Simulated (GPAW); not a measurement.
## Cost against accuracy in the optics of BaAg2As2

Settings are changed, step by step, from a base run on BaAg2As2.

Calculated with GPAW 26.7.0; DFT, LDA, plane-wave PAW (GPAW data sets), scalar-relativistic, RPA, optical limit.

## Step 1: Starting point

Symmetry: I4/mmm, No. 139, tetragonal system. The conventional cell has a = 4.603 Å, b = 4.603 Å, c = 10.867 Å, α = 90.00°, β = 90.00°, γ = 90.00°. Ba has 10 As at 3.49 to 4.18 Å and 8 Ag at 3.56 Å nearest. Ag has 4 As at 2.72 Å and 4 Ag at 3.25 Å and 4 Ba at 3.56 Å nearest. Nearest to As lie 1 As at 2.52 Å and 4 Ag at 2.72 Å and 5 Ba at 3.49 to 4.18 Å. Farther neighbours are not listed.

As a file:

```cif
data_structure
_symmetry_space_group_name_H-M 'P 1'
_symmetry_Int_Tables_number 1
_cell_length_a 6.3337
_cell_length_b 6.3337
_cell_length_c 6.3337
_cell_angle_alpha 137.390
_cell_angle_beta 137.390
_cell_angle_gamma 61.839
_cell_volume 115.10
loop_
_atom_site_label
_atom_site_type_symbol
_atom_site_fract_x
_atom_site_fract_y
_atom_site_fract_z
_atom_site_occupancy
Ba1 Ba 0.00000 0.00000 0.00000 1
Ag2 Ag 0.25000 0.75000 0.50000 1
Ag3 Ag 0.75000 0.25000 0.50000 1
As4 As 0.61580 0.61580 0.00000 1
As5 As 0.38420 0.38420 0.00000 1
```

## Step 2: Ground state

First the ground state: is it a metal or has it a gap?

This step: DFT, LDA, plane-wave PAW (GPAW data sets), scalar-relativistic, ground state (GPAW 26.7.0).

Input file gs.py:

```python
from ase import Atoms
from ase.dft.bandgap import bandgap
from gpaw import GPAW, PW, FermiDirac

atoms = Atoms(['Ba', 'Ag', 'Ag', 'As', 'As'],
              cell=[[-2.301250000000, 2.301250000000, 5.433600000000],
                    [2.301250000000, -2.301250000000, 5.433600000000],
                    [2.301250000000, 2.301250000000, -5.433600000000]],
              scaled_positions=[[0.000000000000, 0.000000000000, 0.000000000000],
                                [0.250000000000, 0.750000000000, 0.500000000000],
                                [0.750000000000, 0.250000000000, 0.500000000000],
                                [0.615800000000, 0.615800000000, 0.000000000000],
                                [0.384200000000, 0.384200000000, 0.000000000000]],
              pbc=[True, True, True])
atoms.calc = GPAW(mode=PW(450), xc='LDA', kpts={'size': (7, 7, 7), 'gamma': True},
                  occupations=FermiDirac(0.05), maxiter=150, txt='gs.txt')
print('energy (eV)', atoms.get_potential_energy())
print('Fermi level (eV)', atoms.calc.get_fermi_level())
print('valence electrons', atoms.calc.get_number_of_electrons())
print('gap (eV)', bandgap(atoms.calc, output=None)[0])
print('direct gap (eV)', bandgap(atoms.calc, direct=True, output=None)[0])
atoms.calc.write('gs.gpw')
```

Command:

```
OMP_NUM_THREADS=1 python gs.py
```

Numbers of over 12 decimals in the logs are rounded to 6 here.

What it wrote:

```text
__  _  _
 | _ |_)|_||  |
 |__||  | ||/\| - 26.7.0

Versions:
  Python: 3.12.14
  ASE:    3.29.0
  Numpy:  2.5.5
  Scipy:  1.18.1
  Libxc:  7.0.0

Input parameters:
  mode=PW(ecut=450.000000),
  kpts=MonkhorstPack(size=(7, 7, 7), gamma=True),
  maxiter=150,
  occupations=Occupations(name='fermi-dirac', width=0.05, fixmagmom=False),
  xc=XC(name='LDA')

Diagonalizing LCAO Hamiltonian
Converting LCAO to pw mode

       As
[...]
| band index |      eig [eV] | occ [0-2] |
|          0 |       -47.885 |     2.000 |
|        ... |               |           |
|         20 |         3.532 |     2.000 |
|         21 |         3.678 |     2.000 |
[...]
|         35 |        15.055 |     0.000 |
|         36 |        15.055 |     0.000 |

No gap
No difference between direct/indirect transitions

--- standard output ---
energy (eV) -23.293642
Fermi level (eV) 7.931359
valence electrons 54.0
gap (eV) 0.0
direct gap (eV) 0.0
[key lines of the parts left out:]
Converged in 9 steps
Free energy:     -23.302912
dipole moment: (-29.207246, -29.207246, 3.415811)  # |e|*Ang
```

The job ended after 80 s (1 thread of Arm Neoverse V1, shared host; peak memory 0.27 GiB).

Numbers from this step:

* energy: -23.29 eV
* Fermi energy: 7.931 eV
* electrons: 54

There are states at the Fermi level within the smearing, so the occupations stay smeared and the carriers get a Drude term.

## Step 3: Bands for the response

The response needs many more empty bands than the density does.

This step: DFT, LDA, plane-wave PAW (GPAW data sets), scalar-relativistic, bands at fixed density (GPAW 26.7.0).

Input file nscf.py:

```python
from ase.dft.bandgap import bandgap
from gpaw import GPAW, FermiDirac

calc = GPAW('gs.gpw').fixed_density(kpts={'size': (12, 12, 12), 'gamma': True}, nbands=71, convergence={'bands': 65},
                                    occupations=FermiDirac(0.05), txt='nscf.txt')
print('gap (eV)', bandgap(calc, output=None)[0])
print('direct gap (eV)', bandgap(calc, direct=True, output=None)[0])
print('top band over the Fermi level (eV)', min(calc.get_eigenvalues(kpt=k)[64] for k in range(len(calc.get_ibz_k_points()))) - calc.get_fermi_level())
calc.write('full.gpw', mode='all')
```

Command:

```
OMP_NUM_THREADS=1 python nscf.py
```

What it wrote:

```text
Diagonalizing LCAO Hamiltonian
Converting LCAO to pw mode
convergence criteria:
- Maximum integral of absolute [eigenst]ate change: 4e-08 eV^2 / valence electron
maximum number of iterations: 150

SCF iterations
|iter     |      energy | eigst |  dens |
|iter:   1||             | +3.10 |       |
|iter:   2||             | +1.83 |       |
|iter:   3||             | +0.69 |       |
[...]
|iter:  18||             | -6.72 |       |
|iter:  19||             | -7.09 |       |
|iter:  20||             | -7.42c|       |
SCF steps: 20
  __  _  _
 | _ |_)|_||  |
 |__||  | ||/\| - 26.7.0

Versions:
  Python: 3.12.14
  ASE:    3.29.0
  Numpy:  2.5.5
  Scipy:  1.18.1
  Libxc:  7.0.0

Input parameters:
  mode=PW(ecut=450.000000),
  convergence={'bands': 65},
  gpts=array([32, 32, 32]),
  kpts=MonkhorstPack(size=(12, 12, 12), gamma=True),
  maxiter=150,
  nbands=71,
  occupations=Occupations(name='fermi-dirac', width=0.05, fixmagmom=False),
  parallel={},
  xc=XC(name='LDA')

--- standard output ---
gap (eV) 0.0
direct gap (eV) 0.0
top band over the Fermi level (eV) 20.249175
```

Elapsed: 20 min, on 1 thread; peak memory 0.8 GiB.

## Step 4: Dielectric function, RPA

Transitions between filled and empty bands, summed over the zone, give the optical response, so mesh, band count and broadening shape it.

The induced potential is part of this response.

This step: DFT, LDA, plane-wave PAW (GPAW data sets), scalar-relativistic, RPA, optical limit (GPAW 26.7.0).

Input file df.py:

```python
from gpaw.response.df import DielectricFunction

df = DielectricFunction('full.gpw', frequencies={'type': 'nonlinear', 'domega0': 0.03, 'omega2': 8},
                        ecut=50,
                        eta=0.2,
                        nbands=65,
                        rate=0.05,
                        txt='df.txt')
for direction in ['x', 'z']:
    df.get_dielectric_function(xc='RPA', direction=direction, filename=f'df_{direction}.csv')
```

Command:

```
OMP_NUM_THREADS=1 python df.py
```

What it wrote:

```text
Using integrator: PointIntegrator
NonLinearFrequencyDescriptor(from 0.000 to 78.754 eV, 518 points)
Nonperiodic BCs:  [False False False]
Using integrator: PointIntegrator
NonLinearFrequencyDescriptor(from 0.000 to 78.754 eV, 518 points)
Nonperiodic BCs:  [False False False]
Using integrator: PointIntegrator

Calculating chi0 body with:
    Ground state adapter containing:
    Number of spins: 1
    Number of kpoints: 1728
    Number of irreducible kpoints: 163
    Number of completely occupied states: 25
    Number of partially occupied states: 29

[...]
Integral kind: spectral function wings

Calculating drude chi0 with:
    Number of frequency points:518
    Plasma frequency decay rate: 0.05 eV

    Ground state adapter containing:
    Number of spins: 1
    Number of kpoints: 1728
    Number of irreducible kpoints: 163
    Number of completely occupied states: 25
    Number of partially occupied states: 29

Symmetries of q_c:
    Direct symmetries (Uq -> q): 16
    Indirect symmetries (TUq -> q): 0
In total 16 allowed symmetries.

163 groups of equivalent kpoints. 90.567130% reduction.

Integral kind: intraband
Plasma frequency:
[[2.44-0.j 0.  +0.j 0.  -0.j]
 [0.  +0.j 2.44-0.j 0.  -0.j]
 [0.  -0.j 0.  -0.j 3.92+0.j]]
```

Elapsed: 3.8 min, on 1 thread; peak memory 0.62 GiB.

Sum at mesh points, not converged in k. The Im ε by photon energy; read off at these points:

| photon energy (eV) | E ∥ x | E ∥ z |
| --- | --- | --- |
| 1.0 | 7.64 | 32.4 |
| 1.6 | 9.20 | 20.6 |
| 2.0 | 8.39 | 13.8 |
| 3.0 | 10.3 | 9.43 |
| 4.0 | 9.20 | 6.53 |
| 5.0 | 7.03 | 5.87 |
| 6.0 | 5.42 | 5.10 |
| 7.0 | 4.38 | 4.00 |
| 8.0 | 3.39 | 3.06 |
| 9.0 | 2.54 | 2.08 |
| 10.0 | 1.75 | 1.49 |
| 11.0 | 1.33 | 1.23 |
| 12.0 | 0.958 | 0.936 |
| 13.0 | 0.880 | 0.852 |
| 14.0 | 0.821 | 0.783 |
| 15.0 | 0.844 | 0.859 |
| 16.0 | 0.949 | 0.822 |
| 17.0 | 0.853 | 0.748 |
| 18.0 | 0.864 | 0.790 |
| 19.0 | 0.869 | 0.777 |
| 20.0 | 0.721 | 0.725 |

The Im ε (E ∥ x) has a distinct peak at 3.06 eV. 

## Step 5: Broadening, 0.3 eV

The broadening is typed; it stands in for lifetimes and for the finite mesh, and it sets peak heights.

Input file df.py:

```python
from gpaw.response.df import DielectricFunction

df = DielectricFunction('full.gpw', frequencies={'type': 'nonlinear', 'domega0': 0.03, 'omega2': 8},
                        ecut=50,
                        eta=0.3,
                        nbands=65,
                        rate=0.05,
                        txt='df.txt')
for direction in ['x']:
    df.get_dielectric_function(xc='RPA', direction=direction, filename=f'df_{direction}.csv')
```

Command:

```
OMP_NUM_THREADS=1 python df.py
```

What it wrote:

```text
Using integrator: PointIntegrator
NonLinearFrequencyDescriptor(from 0.000 to 78.754 eV, 518 points)
Nonperiodic BCs:  [False False False]
Using integrator: PointIntegrator
NonLinearFrequencyDescriptor(from 0.000 to 78.754 eV, 518 points)
Nonperiodic BCs:  [False False False]
Using integrator: PointIntegrator

Calculating chi0 body with:
    Ground state adapter containing:
    Number of spins: 1
    Number of kpoints: 1728
    Number of irreducible kpoints: 163
    Number of completely occupied states: 25
    Number of partially occupied states: 29

[...]
Integral kind: spectral function wings

Calculating drude chi0 with:
    Number of frequency points:518
    Plasma frequency decay rate: 0.05 eV

    Ground state adapter containing:
    Number of spins: 1
    Number of kpoints: 1728
    Number of irreducible kpoints: 163
    Number of completely occupied states: 25
    Number of partially occupied states: 29

Symmetries of q_c:
    Direct symmetries (Uq -> q): 16
    Indirect symmetries (TUq -> q): 0
In total 16 allowed symmetries.

163 groups of equivalent kpoints. 90.567130% reduction.

Integral kind: intraband
Plasma frequency:
[[2.44-0.j 0.  +0.j 0.  -0.j]
 [0.  +0.j 2.44-0.j 0.  -0.j]
 [0.  -0.j 0.  -0.j 3.92+0.j]]
```

The job ended after 3.7 min (1 thread; peak memory 0.61 GiB).

The runs together. Table of Im ε by photon energy; read off at these points:

| photon energy (eV) | base run | broadening, 0.3 eV |
| --- | --- | --- |
| 0.50 | 16.5 | 15.0 |
| 1.00 | 7.64 | 7.67 |
| 1.50 | 8.93 | 8.36 |
| 1.59 | 9.20 | 8.53 |
| 2.00 | 8.39 | 8.37 |
| 2.50 | 10.3 | 9.65 |
| 3.00 | 10.3 | 9.80 |
| 3.10 | 10.4 | 9.85 |
| 3.50 | 10.1 | 9.68 |
| 4.00 | 9.20 | 9.06 |
| 4.50 | 9.23 | 8.75 |
| 5.00 | 7.03 | 7.02 |
| 5.50 | 6.25 | 6.17 |
| 6.00 | 5.42 | 5.43 |
| 6.50 | 4.99 | 4.93 |
| 7.00 | 4.38 | 4.36 |
| 7.50 | 3.75 | 3.78 |
| 8.00 | 3.39 | 3.37 |
| 8.50 | 2.94 | 2.93 |
| 9.00 | 2.54 | 2.55 |
| 9.50 | 2.20 | 2.20 |
| 10.00 | 1.75 | 1.79 |
| 10.50 | 1.47 | 1.51 |
| 11.00 | 1.33 | 1.35 |
| 11.50 | 1.09 | 1.14 |
| 12.00 | 0.958 | 0.999 |
| 12.50 | 0.918 | 0.945 |
| 13.00 | 0.880 | 0.905 |
| 13.50 | 0.879 | 0.887 |
| 14.00 | 0.821 | 0.843 |
| 14.50 | 0.841 | 0.851 |
| 15.00 | 0.844 | 0.860 |
| 15.50 | 0.916 | 0.913 |
| 16.00 | 0.949 | 0.940 |
| 16.50 | 0.893 | 0.896 |
| 17.00 | 0.853 | 0.863 |
| 17.50 | 0.884 | 0.878 |
| 18.00 | 0.864 | 0.864 |
| 18.50 | 0.866 | 0.861 |
| 19.00 | 0.869 | 0.854 |
| 19.50 | 0.796 | 0.792 |
| 20.00 | 0.721 | 0.722 |

The Im ε (base run) has a distinct peak at 3.06 eV. 

## Step 6: Another setting tried

In this try the input is made faulty on purpose, to show what that does.

df.py: that of step 5 with these lines changed.

```diff
@@ -4,4 +4,4 @@
                         ecut=50,
-                        eta=0.3,
-                        nbands=65,
+                        eta=0.2,
+                        nbands=125,
                         rate=0.05,
```

Command:

```
OMP_NUM_THREADS=1 python df.py
```

What it wrote:

```text

--- standard output ---
[traceback left out]
AssertionError: (125, 71)
```

Elapsed: 1.5 s, on 1 thread; peak memory 0.2 GiB.

The run ended with an error.

The fault put into the input: more bands than the ground-state file holds.

The base run's input doesn't have this fault.

## Step 7: Carrier damping, 0.4 eV

The carriers' scattering rate is a typed number in the Drude term.

df.py: that of step 6 with these lines changed.

```diff
@@ -5,4 +5,4 @@
                         eta=0.2,
-                        nbands=125,
-                        rate=0.05,
+                        nbands=65,
+                        rate=0.4,
                         txt='df.txt')
```

Command:

```
OMP_NUM_THREADS=1 python df.py
```

What it wrote:

```text
Using integrator: PointIntegrator
NonLinearFrequencyDescriptor(from 0.000 to 78.754 eV, 518 points)
Nonperiodic BCs:  [False False False]
Using integrator: PointIntegrator
NonLinearFrequencyDescriptor(from 0.000 to 78.754 eV, 518 points)
Nonperiodic BCs:  [False False False]
Using integrator: PointIntegrator

Calculating chi0 body with:
    Ground state adapter containing:
    Number of spins: 1
    Number of kpoints: 1728
    Number of irreducible kpoints: 163
    Number of completely occupied states: 25
    Number of partially occupied states: 29

[...]
Integral kind: spectral function wings

Calculating drude chi0 with:
    Number of frequency points:518
    Plasma frequency decay rate: 0.4 eV

    Ground state adapter containing:
    Number of spins: 1
    Number of kpoints: 1728
    Number of irreducible kpoints: 163
    Number of completely occupied states: 25
    Number of partially occupied states: 29

Symmetries of q_c:
    Direct symmetries (Uq -> q): 16
    Indirect symmetries (TUq -> q): 0
In total 16 allowed symmetries.

163 groups of equivalent kpoints. 90.567130% reduction.

Integral kind: intraband
Plasma frequency:
[[2.44-0.j 0.  +0.j 0.  -0.j]
 [0.  +0.j 2.44-0.j 0.  -0.j]
 [0.  -0.j 0.  -0.j 3.92+0.j]]
```

Elapsed: 3.7 min, on 1 thread; peak memory 0.62 GiB.

The runs together. Table of Im ε by photon energy; read off at these points:

| photon energy (eV) | base run | carrier damping, 0.4 eV |
| --- | --- | --- |
| 0.50 | 16.5 | - |
| 1.00 | 7.64 | - |
| 1.50 | 8.93 | 9.98 |
| 1.59 | 9.20 | 10.1 |
| 2.00 | 8.39 | 8.86 |
| 2.50 | 10.3 | 10.6 |
| 3.00 | 10.3 | 10.5 |
| 3.50 | 10.1 | 10.2 |
| 4.00 | 9.20 | 9.27 |
| 4.50 | 9.23 | 9.28 |
| 5.00 | 7.03 | 7.06 |
| 5.50 | 6.25 | 6.27 |
| 6.00 | 5.42 | 5.44 |
| 6.50 | 4.99 | 5.01 |
| 7.00 | 4.38 | 4.40 |
| 7.50 | 3.75 | 3.76 |
| 8.00 | 3.39 | 3.39 |
| 8.50 | 2.94 | 2.94 |
| 9.00 | 2.54 | 2.55 |
| 9.50 | 2.20 | 2.20 |
| 10.00 | 1.75 | 1.75 |
| 10.50 | 1.47 | 1.47 |
| 11.00 | 1.33 | 1.34 |
| 11.50 | 1.09 | 1.10 |
| 12.00 | 0.958 | 0.960 |
| 12.50 | 0.918 | 0.921 |
| 13.00 | 0.880 | 0.882 |
| 13.50 | 0.879 | 0.881 |
| 14.00 | 0.821 | 0.822 |
| 14.50 | 0.841 | 0.842 |
| 15.00 | 0.844 | 0.845 |
| 15.50 | 0.916 | 0.917 |
| 16.00 | 0.949 | 0.950 |
| 16.50 | 0.893 | 0.894 |
| 17.00 | 0.853 | 0.854 |
| 17.50 | 0.884 | 0.885 |
| 18.00 | 0.864 | 0.865 |
| 18.50 | 0.866 | 0.867 |
| 19.00 | 0.869 | 0.869 |
| 19.50 | 0.796 | 0.797 |
| 20.00 | 0.721 | 0.722 |

The Im ε (base run) has a distinct peak at 3.06 eV. 

## Step 8: Local-field cutoff, 20 eV

The size of the dielectric matrix is changed.

Input file df.py:

```python
from gpaw.response.df import DielectricFunction

df = DielectricFunction('full.gpw', frequencies={'type': 'nonlinear', 'domega0': 0.03, 'omega2': 8},
                        ecut=20,
                        eta=0.2,
                        nbands=65,
                        rate=0.05,
                        txt='df.txt')
for direction in ['z']:
    df.get_dielectric_function(xc='RPA', direction=direction, filename=f'df_{direction}.csv')
```

Command:

```
OMP_NUM_THREADS=1 python df.py
```

What it wrote:

```text
Using integrator: PointIntegrator
NonLinearFrequencyDescriptor(from 0.000 to 78.754 eV, 518 points)
Nonperiodic BCs:  [False False False]
Using integrator: PointIntegrator
NonLinearFrequencyDescriptor(from 0.000 to 78.754 eV, 518 points)
Nonperiodic BCs:  [False False False]
Using integrator: PointIntegrator

Calculating chi0 body with:
    Ground state adapter containing:
    Number of spins: 1
    Number of kpoints: 1728
    Number of irreducible kpoints: 163
    Number of completely occupied states: 25
    Number of partially occupied states: 29

[...]
Integral kind: spectral function wings

Calculating drude chi0 with:
    Number of frequency points:518
    Plasma frequency decay rate: 0.05 eV

    Ground state adapter containing:
    Number of spins: 1
    Number of kpoints: 1728
    Number of irreducible kpoints: 163
    Number of completely occupied states: 25
    Number of partially occupied states: 29

Symmetries of q_c:
    Direct symmetries (Uq -> q): 16
    Indirect symmetries (TUq -> q): 0
In total 16 allowed symmetries.

163 groups of equivalent kpoints. 90.567130% reduction.

Integral kind: intraband
Plasma frequency:
[[2.44-0.j 0.  +0.j 0.  -0.j]
 [0.  +0.j 2.44-0.j 0.  -0.j]
 [0.  -0.j 0.  -0.j 3.92+0.j]]
```

It took 3.6 min on 1 thread; peak memory 0.43 GiB.

The local-field cutoff is low, so local fields may not be converged.

The runs together. The Im ε by photon energy; read off at these points:

| photon energy (eV) | base run | local-field cutoff, 20 eV |
| --- | --- | --- |
| 0.5 | 45.2 | 45.6 |
| 1.0 | 32.4 | 33.1 |
| 1.5 | 23.1 | 23.3 |
| 2.0 | 13.8 | 13.8 |
| 2.5 | 9.69 | 9.69 |
| 3.0 | 9.43 | 9.41 |
| 3.5 | 7.82 | 7.79 |
| 4.0 | 6.53 | 6.52 |
| 4.5 | 6.11 | 6.08 |
| 5.0 | 5.87 | 5.83 |
| 5.5 | 5.76 | 5.73 |
| 6.0 | 5.10 | 5.12 |
| 6.5 | 4.64 | 4.66 |
| 7.0 | 4.00 | 4.03 |
| 7.5 | 3.60 | 3.62 |
| 8.0 | 3.06 | 3.03 |
| 8.5 | 2.46 | 2.44 |
| 9.0 | 2.08 | 2.07 |
| 9.5 | 1.75 | 1.74 |
| 10.0 | 1.49 | 1.49 |
| 10.5 | 1.38 | 1.36 |
| 11.0 | 1.23 | 1.21 |
| 11.5 | 1.07 | 1.06 |
| 12.0 | 0.936 | 0.948 |
| 12.5 | 0.952 | 0.968 |
| 13.0 | 0.852 | 0.850 |
| 13.5 | 0.819 | 0.829 |
| 14.0 | 0.783 | 0.801 |
| 14.5 | 0.841 | 0.859 |
| 15.0 | 0.859 | 0.870 |
| 15.5 | 0.864 | 0.883 |
| 16.0 | 0.822 | 0.851 |
| 16.5 | 0.791 | 0.819 |
| 17.0 | 0.748 | 0.773 |
| 17.5 | 0.793 | 0.821 |
| 18.0 | 0.790 | 0.810 |
| 18.5 | 0.747 | 0.790 |
| 19.0 | 0.777 | 0.825 |
| 19.5 | 0.787 | 0.811 |
| 20.0 | 0.725 | 0.744 |

## Step 9: Summary of results

The carriers' damping of 0.05 eV is typed, not computed; it shapes the response at the lowest energies. Spin-orbit coupling is left out although heavy atoms are present. The curves end at 20 eV, about where the summed bands run out. In this version of GPAW the matrix elements of the optical limit are incomplete, which can lower ε − 1 by up to a tenth where first-row anions or d states rule, and shift it by more in d metals. GPAW's carrier term has the form −ωp²/(ω + i·rate)², which damps like twice the rate and fails at low energy, so the curves leave the lowest energies out. In the base run the sum runs over mesh points 0.16 Å⁻¹ apart with no interpolation, so peaks are partly noise of the mesh, and the Drude plasma energy, a sum over the Fermi surface, isn't converged.

[Machine, clock and banner lines and Python warnings are left out of the logs.]

[Logs are printed without paths, hosts, clocks, repeated set-up lines and the standing remarks that a program may print on its own settings, such as how far it seeks lower states.]

[Hosts, paths, dates, database ids (printed as entryN), source tags and the programs' standing remarks are cut or masked in the printed files.]
